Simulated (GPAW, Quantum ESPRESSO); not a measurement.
The C K edge of atom 2 in TaC (Fm-3m), with 6 Ta at 2.22 Å (octahedral, site symmetry m-3m), was computed in 2 ways: excited-electron core hole (neutral cell) and no core hole. Program and functional: Quantum ESPRESSO XSpectra, PBE, without spin-orbit coupling, Lorentzian half width 0.3 eV up to 4 eV, rising linearly to 2.5 eV at 25 eV; cells of 2 and 12 atoms (the run without a hole in the smaller).

Each run is counted from its own lowest empty level or Fermi level and scaled to a mean of 1 over its first 20 eV.

| E (eV) | run 1 | run 2 |
| --- | --- | --- |
| -2.0 | 0.04 | 0.05 |
| -1.0 | 0.08 | 0.10 |
| 0.0 | 0.44 | 0.54 |
| 1.0 | 0.71 | 1.09 |
| 2.0 | 0.94 | 1.41 |
| 3.0 | 1.09 | 1.69 |
| 4.0 | 1.30 | 1.00 |
| 5.0 | 0.77 | 0.89 |
| 6.0 | 0.77 | 0.99 |
| 7.0 | 0.85 | 1.26 |
| 8.0 | 1.05 | 1.49 |
| 9.0 | 1.20 | 1.69 |
| 10.0 | 1.51 | 1.45 |
| 11.0 | 1.46 | 1.36 |
| 12.0 | 1.60 | 1.18 |
| 13.0 | 1.54 | 0.93 |
| 14.0 | 1.25 | 0.72 |
| 15.0 | 0.96 | 0.59 |
| 16.0 | 0.80 | 0.53 |
| 17.0 | 0.69 | 0.46 |
| 18.0 | 0.56 | 0.40 |
| 19.0 | 0.49 | 0.38 |
| 20.0 | 0.47 | 0.40 |
| 21.0 | 0.46 | 0.41 |
| 22.0 | 0.46 | 0.43 |
| 23.0 | 0.47 | 0.47 |
| 24.0 | 0.51 | 0.53 |
| 25.0 | 0.55 | 0.59 |
| 26.0 | 0.60 | 0.65 |
| 27.0 | 0.67 | 0.73 |
| 28.0 | 0.76 | 0.80 |
| 29.0 | 0.85 | 0.81 |
| 30.0 | 0.91 | 0.77 |
| 31.0 | 0.89 | 0.68 |
| 32.0 | 0.81 | 0.59 |

The database entry behind the starting cell differs from later determinations by our own check (0.1 to 0.3 % short, probably kX units), so it need not match the best structure at ambient conditions.

Q: Which run is which?

Run 1: no core hole (area from −2 to 6 eV 5.7, main maxima 0.4 eV (0.67), 2.1 eV (1.01), 3.5 eV (1.45), 10.2 eV (1.51) and 12.3 eV (1.62)). Run 2: excited-electron core hole (neutral cell) (area from −2 to 6 eV 7.1, main maxima 2.9 eV (1.70) and 9.0 eV (1.69)). With each curve scaled to its own mean, the area from −2 to 6 eV with the hole is 7.1 against 5.7, and the centre of weight from −1 to 20 eV moves by -1.3 eV: the hole pulls the absorber's empty states down.

Wall times in the study that this comes from, which may hold more runs than are used here (PBE, TaC, cutoff 43 Ry), on shared hosts:

| program | run | atoms | k-mesh | core hole | hardware | wall time |
| --- | --- | --- | --- | --- | --- | --- |
| Quantum ESPRESSO's pw.x | SCF | 2 | 10×10×10 | – | 4 MPI ranks of Arm Neoverse V1 | 4.7 s |
| Quantum ESPRESSO's xspectra.x | a stored spectrum broadened anew | 2 | 11×11×11 | – | 1 thread of Arm Neoverse V1 | 10 s |
| Quantum ESPRESSO's pw.x | SCF | 12 | 5×6×6 | XCH | 4 MPI ranks of Arm Neoverse V1 | 2.4 min |
| Quantum ESPRESSO's xspectra.x | a stored spectrum broadened anew | 12 | 6×7×7 | XCH | 1 thread of Arm Neoverse V1 | 8.1 s |

Each time is that of one step. Some steps read the files of earlier runs, which need not all be listed here.

[Hosts, paths, dates, database ids (printed as entryN), source tags and the programs' standing remarks are cut or masked in the printed files.]

[Lists of maxima count a maximum above −3 eV only where it reaches 4 % of the highest in the window and stands out from its surroundings by 2 % of it (1.5 % where it reaches 55 %); shoulders and weaker maxima are passed over, and of the rest the first, up to two pre-edge ones and the few strongest are named.]

[This study's Quantum ESPRESSO runs used version 7.5.]
